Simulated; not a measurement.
# BiBrO (P4/nmm): H_i (antibonding, by Br), q = +1, part 2 of 2

Aim: the structure, spin and electronic states of H_i (antibonding, by Br) in BiBrO (P4/nmm) with charge +1. The model is a cell of 48 host atoms with 1 H put in.

Plane-wave PAW DFT, PBEsol; relaxation and single points of a defect supercell at fixed charge in a uniform background.

So far. Step 2 (Geometry, PBEsol): Among the atoms that came to bonding distance: Br29–H49 1.70 Å (from 2.40).

### Step 3. Single point on the relaxed structure

Level of this step: plane-wave PAW DFT, PBEsol; single point of a charged defect supercell on the structure relaxed with PBEsol.

Defect states can disperse in a cell of this size, so the energy is taken again at a 2×2×2 shifted mesh, on the relaxed structure. This run also reports how far each state near the gap is spread.

The sampling is now a 2×2×2 shifted mesh.

The input, qp1.point/input.yaml:

```yaml
crystal:
  checkpoint: "../qp1.relax_smeared.run"
  host: checkpoint
total_charge: 1
basis:
  ecutwfc: 340
  xc_grid: 2
hamiltonian:
  xc: pbesol
kpoints:
  mp_grid: { grid: [2, 2, 2], shift: [0.5, 0.5, 0.5] }
scf:
  occupations: { method: fermi_dirac, width: 0.01 }
  max_iter: 100
output:
  forces: true
  eigenvalues: true
  charged_corrections:
    epsilon: [7.26, 7.26, 5.05]
    static_epsilon: [52.25, 52.25, 8.43]
    defect_position: [0.500517, 0.375, 0.428176]
  eigenstates: { localisation: true }
  populations: true
  band_densities: [{ bands: [v1, v1] }, { bands: [c1, c1] }]
  write_density: true
  write_potential: true
  volumetric_format: npy
checkpoint:
  read: "../qp1.relax_smeared.run"
  write: "../qp1.point.run"
  compress: false
  write_wavefunctions: false
  write_every: 100000
```

Started as:

```sh
> dft run input.yaml --threads 4 --pin off --max-ram 7536MiB --backend cpu --events-out ev --progress --plain --runs-dir out
```

Numbers of over 12 decimals in the logs are rounded to 6 here.

What it wrote:

```text
[...]
crystal.checkpoint: the structure is that of <dir>, a `relax` run, at its step 9: its result, under pbesol at a charge of 1 e; 49 atoms read, 0 with a starting moment; crystal.structure_sha256 for this input is
[...]
Crystal: 49 atoms, lattice volume = 1017.332 Å³
Basis set: ecut = 340 eV, 14461 PW (Γ), exchange–correlation on 144×144×108 points (8 copies of the dense FFT grid, shifted against one another)
Bands: 273, of which v1, the nominal top of the filled ones, is band 224 counted from 1 (223 counted from 0)
Symmetry: 1 space group operations
[...]
k-points: 4 of 8 (time reversal used)
[...]
iter 1 solved again at ethr=1.61e-5 eV; its pass at ethr=3.10e-3 eV (dr2=7.20e-2 eV) is discarded
[...]
SCF iter   8: F=-248666.005722 eV  HF=-248666.005722 eV  |F-HF|=1.55e-8  |Δ(HF+E_count)|=   1.42e-7  Δρ=1.25e-6  dr2=2.14e-8  ethr=2.23e-11  ⟨swp⟩=10.5  Hψ=7287  notcnv=0
SCF 1 converged in 8 iterations: F = -248666.005722 eV  dr2 = 2.14e-8
[...]
SCF converged after 8 iterations
Free energy (F): -248666.005722 eV
[...]
Internal energy: -248666.005722 eV  (E = F + TS)
E sigma→0 (E₀):  -248666.005722 eV
Fermi energy:    8.486373 eV
[...]
--- Forces (eV/Å), atoms counted from 1 ---
  atom   1  Bi     0.00011427     0.00370925    -0.14114860
  atom   2  Bi    -0.01148674    -0.01052394    -0.12780226
  [... 3 atoms left out ...]
  atom   6  Br     0.00484053     0.00132308     0.09457161
  [... 1 atom left out ...]
  atom   8  Br    -0.01400336    -0.01354129    -0.15369947
  [... 9 atoms left out ...]
  atom  18  Br     0.00139189     0.00522667     0.09447150
  [... 8 atoms left out ...]
  atom  27  Bi     0.01112378     0.01185396     0.12802312
  [... 1 atom left out ...]
  atom  29  Br     0.01320492     0.01369407     0.15462866
  [... 1 atom left out ...]
  atom  31  Br    -0.00156700    -0.00459993    -0.09379529
  [... 11 atoms left out ...]
  atom  43  Br    -0.00465972    -0.00160286    -0.09413777
  [... 1 atom left out ...]
  atom  45  O     -0.00276824     0.00382818     0.00092490
  [... 3 atoms left out ...]
  atom  49  H      0.00053661    -0.00026716    -0.00145525
  max |Σ_I F_I| component: 2.63e-6 eV/Å
[...]
F Makov-Payne    = n/a  (the rows are of the electrons' constant alone; dft place-levels tells what screens the charge)
[...]
--- Band table (eV) ---
[...]
[... further k-points left out ...]
--- Löwdin populations: 49 sites ---
  site symbol       q [e]
     0     Bi     13.7445
     1     Bi     13.7431
  [... 3 atoms left out ...]
     5     Br      7.3454
  [... 1 atom left out ...]
     7     Br      7.1899
  [... 9 atoms left out ...]
    17     Br      7.3455
  [... 8 atoms left out ...]
    26     Bi     13.7431
  [... 1 atom left out ...]
    28     Br      7.1895
  [... 1 atom left out ...]
    30     Br      7.3453
  [... 11 atoms left out ...]
    42     Br      7.3454
  [... 1 atom left out ...]
    44      O      6.7812
  [... 3 atoms left out ...]
    48      H      0.8730
  spilling = 0.004135 (of n_electrons = 448.000000)
--- Band densities, each state counted as filled ---
  window                                       electrons  max residual (eV)  cut levels
  bands: [v1, v1]                               2.000000             3.2e-9           0
  bands: [c1, c1]                               2.000000             2.4e-4           0
```

It took 33 s on 4 threads of Intel Xeon Platinum 8488C (Sapphire Rapids), shared host; peak memory 3.8 GiB; 2.1 min of CPU time.

Under PBEsol at a 2×2×2 shifted mesh the largest force component on this structure is 0.15 eV/Å, so it isn't at rest in these settings.

From eigenstates.tsv, first k-point; energies on the run's zero. The participation number counts the atoms that a state is spread over, of 49; bands count from 0.

```
spin  band  energy (eV)  occupation  participation  largest share on  share
both   218        6.802        2.00           27.2              Br31   0.06
both   219        6.811        2.00           26.1               Br7   0.07
both   220        6.826        2.00           22.2              Br19   0.07
both   221        6.981        2.00           28.4              Br19   0.06
both   222        6.992        2.00           29.4              Br19   0.05
both   223        7.079        2.00           34.7              Br42   0.05
both   224        9.892        0.00           41.1              Bi13   0.03
both   225       10.214        0.00           36.9              Bi26   0.05
both   226       10.408        0.00           39.8               Bi4   0.04
both   227       10.416        0.00           38.8              Bi16   0.05
both   228       10.640        0.00           35.0               Bi3   0.06
```

Under PBEsol at the first k-point of a 2×2×2 shifted mesh, the highest filled state is spread over 35 of 49 atoms, and the lowest empty one, 2.81 eV above it, is spread over 41 of 49 atoms.

Löwdin populations of the atoms near the centre, and their excess over far atoms of the same element, which can also hold differences between inequivalent host sites (the log counts sites from 0):

```
atom  distance from the centre (Å)  electrons  excess
 H49                          0.58      0.873       -
 Br8                          1.40      7.190  -0.132
Br29                          2.12      7.189  -0.133
Bi27                          2.78     13.743  -0.001
Br43                          3.20      7.345   0.023
Br31                          3.21      7.345   0.023
Br18                          3.66      7.345   0.023
 Br6                          3.68      7.345   0.023
```

Smooth density of the highest filled band in the ac plane at fractional y = 0.375, through the centre, with atoms of Bi and Br and H within 0.45 Å of it.

Values in units of 1e-3 Å⁻³, 12 rows by 16 columns, each cell a mean:
```
0.2 0.1 0.1 0.2 0.3 0.8 1.0 0.4 0.2 0.1 0.1 0.2 0.2 0.9 0.8 0.3
0.1 0.5 0.6 0.2 0.9 0.8 0.3 1.6 0.1 0.1 0.1 0.1 1.0 1.1 0.2 1.0
0.5 2.8 3.4 1.0 0.8 2.4 2.3 1.9 0.2 0.6 0.4 0.1 1.3 2.5 1.4 1.3
1.8 3.5 2.7 2.9 0.2 1.1 1.4 0.4 0.6 1.9 0.7 0.2 0.3 1.3 1.3 0.3
1.9 4.6 3.8 2.8 0.2 0.1 0.1 0.0 0.6 0.5 1.2 1.0 0.1 0.1 0.1 0.1
0.5 2.0 2.3 0.7 0.1 0.3 0.3 0.1 0.2 0.8 1.7 0.5 0.1 0.3 0.3 0.1
0.1 0.1 0.2 0.1 0.4 2.0 1.2 0.4 0.0 0.1 0.2 0.1 0.7 2.9 3.5 1.3
0.3 0.1 0.2 0.1 0.5 1.2 0.2 1.1 0.1 0.1 0.2 0.1 1.9 3.9 2.3 3.4
0.3 1.6 2.2 0.9 0.1 0.5 1.7 0.8 0.3 1.8 2.1 0.5 1.4 4.5 3.6 2.5
0.8 1.3 0.9 2.2 0.2 0.2 0.4 0.2 1.3 2.2 1.0 1.8 0.4 2.0 2.3 0.7
0.5 0.8 0.8 1.2 0.1 0.1 0.1 0.1 0.7 1.2 0.6 1.1 0.1 0.3 0.3 0.1
0.2 0.5 0.7 0.2 0.3 0.1 0.1 0.2 0.3 0.6 0.7 0.3 0.2 0.1 0.2 0.2
```
Columns run along a (11.0 Å), rows up along c (8.3 Å). Atoms in or near the plane, at fractional coordinates: Bi at (0.37, 0.86), Bi at (0.12, 0.15), Br at (0.12, 0.66), Br at (0.38, 0.37), Bi at (0.88, 0.85), Bi at (0.63, 0.14), Br at (0.62, 0.63), Br at (0.88, 0.33), H at (0.50, 0.50).

Smooth density of the lowest empty band in the ac plane at fractional y = 0.375, through the centre, with atoms of Bi and Br and H within 0.45 Å of it.

Ten steps, logarithmic in the rise over the least value, from '0' (0.01 × 1e-2 Å⁻³) to '9' (2.31 × 1e-2 Å⁻³), each cell a mean:
```
5678876557999875567887556899986
5556654457766775456665446787886
4445543234433553344554334543465
2234431002576411123432111367642
1123321135555431023432124456543
3134431357888753024432246777775
3343243356888763135542246788875
3342154345677653134332245677765
2354453234555543243133234566554
1245542012334333244443123344432
0023321001122235423432011222210
0012211000122135521110000122100
1223332211344434433222100244420
2345544322433432344444311455541
3566665432312432456665432442442
4678876532344422467777543440443
4688887532345412568887642343432
3565566431244311466667531234321
1247742211233310124763310133321
3455553212344332345654211344433
5764466434555544565346543455544
6799987545677654688888654677765
5789987556898865679998655789876
```
Columns run along a (11.0 Å), rows up along c (8.3 Å). Atoms in or near the plane, at fractional coordinates: Bi at (0.37, 0.86), Bi at (0.12, 0.15), Br at (0.12, 0.66), Br at (0.38, 0.37), Bi at (0.88, 0.85), Bi at (0.63, 0.14), Br at (0.62, 0.63), Br at (0.88, 0.33), H at (0.50, 0.50).

Electrostatic potential energy in the ac plane at fractional y = 0.375, through the centre, with atoms of Bi and Br and H within 0.45 Å of it. With pseudopotentials it is smooth inside the atoms' cores, unlike the true potential.

Ten even steps from '0' (-81 eV) to '9' (13 eV), each cell a mean:
```
9999999998767899999999999877789
9999999997412589999999998742368
9999999985100379999999998500048
9999999985000279999999998400037
9999999987312589999999998620158
9986579998766899999899999865689
9841138999989999985458999988899
9831127999999999852126999999999
9842148999999999841115999999999
9986579999999999863237999999999
9999999999999986787679999999999
9999999999988984699999999999999
9999999999744688899999999988899
9999999998411379999999999743489
9999999998311279999999999511259
9999999998522489999999999511259
9987789999866899998888999732479
9853368999999999986447899987899
8620027899999999862004799999999
8610016899999999850002799999999
9730037999999999862004799999999
9875578999999999986447899999999
9988889999989999998888999999999
```
Columns run along a (11.0 Å; values clipped at the 3rd and 97th percentile), rows up along c (8.3 Å). Atoms in or near the plane, at fractional coordinates: Bi at (0.37, 0.86), Bi at (0.12, 0.15), Br at (0.12, 0.66), Br at (0.38, 0.37), Bi at (0.88, 0.85), Bi at (0.63, 0.14), Br at (0.62, 0.63), Br at (0.88, 0.33), H at (0.50, 0.50).

From the caveats of place-levels on the PBEsol run of this state at a 2×2×2 shifted mesh, each cut to its opening words:

- charge +1: it parts from the run at its places by a charge that spreads by about 5.3 Å along one vector (1.9 Å or more is wide), by its potential at epsilon [7.26, 7.26, [...]

### Step 4. What came out

```json
{"charge": "+1", "total moment": "none, the run has no spin polarisation", "energy gained in the first finished relaxation of this state as set up": "1.01 eV, from the start as set up", "largest displacement from the places given at the start": "0.59 Å", "neighbours of H49": "Br 1.70, Br 1.70, Bi 3.30, Bi 3.30, Br 3.40, Br 3.40, Br 3.40, Br 3.40 Å", "highest filled state at the first k-point": "spread over 35 of 49 atoms", "lowest empty state at the first k-point": "2.81 eV above it, spread over 41 of 49 atoms"}
```

In words: At charge +1 the cell relaxes by 1.01 eV from its start (a figure that depends in part on that start) in its first finished relaxation; after the last one (PBEsol) atoms stand up to 0.59 Å from the places given at the start; at the first k-point the highest filled state is spread over 35 of 49 atoms and the lowest empty one lies 2.81 eV above it. place-levels (PBEsol) holds charge +1 at 0 μB. The energy fell by 1.007 eV from the randomly displaced start; against the sites as typed, H49 ends farthest off, by 0.59 Å, once the mean shift is taken out. Against a neutral run at the same places, place-levels reads the difference in charge as wide (5.33 Å where it is widest against the cell, wide from 1.91 Å); the carrier so read can be that of either run. What this leaves open: the images are only 8.3 Å apart; PBEsol makes the gap too small and tends to spread out bound carriers; spin–orbit coupling, which can matter with heavy atoms, is left out; force components of up to 0.15 eV/Å remain in a run at the final settings.

[Logs are printed without paths, hosts, clocks, repeated set-up lines and the standing remarks that a program may print on its own settings, such as how far it seeks lower states.]

[Hosts, paths, dates, database ids (printed as entryN), source tags and the programs' standing remarks are cut or masked in the printed files.]

[A defect's name tells the site on which it was built; relaxed atoms can leave that site.]

[For some hosts the program warned that the k-mesh of the response run may be too coarse for force constants and the static dielectric constant; such warnings are not shown here.]
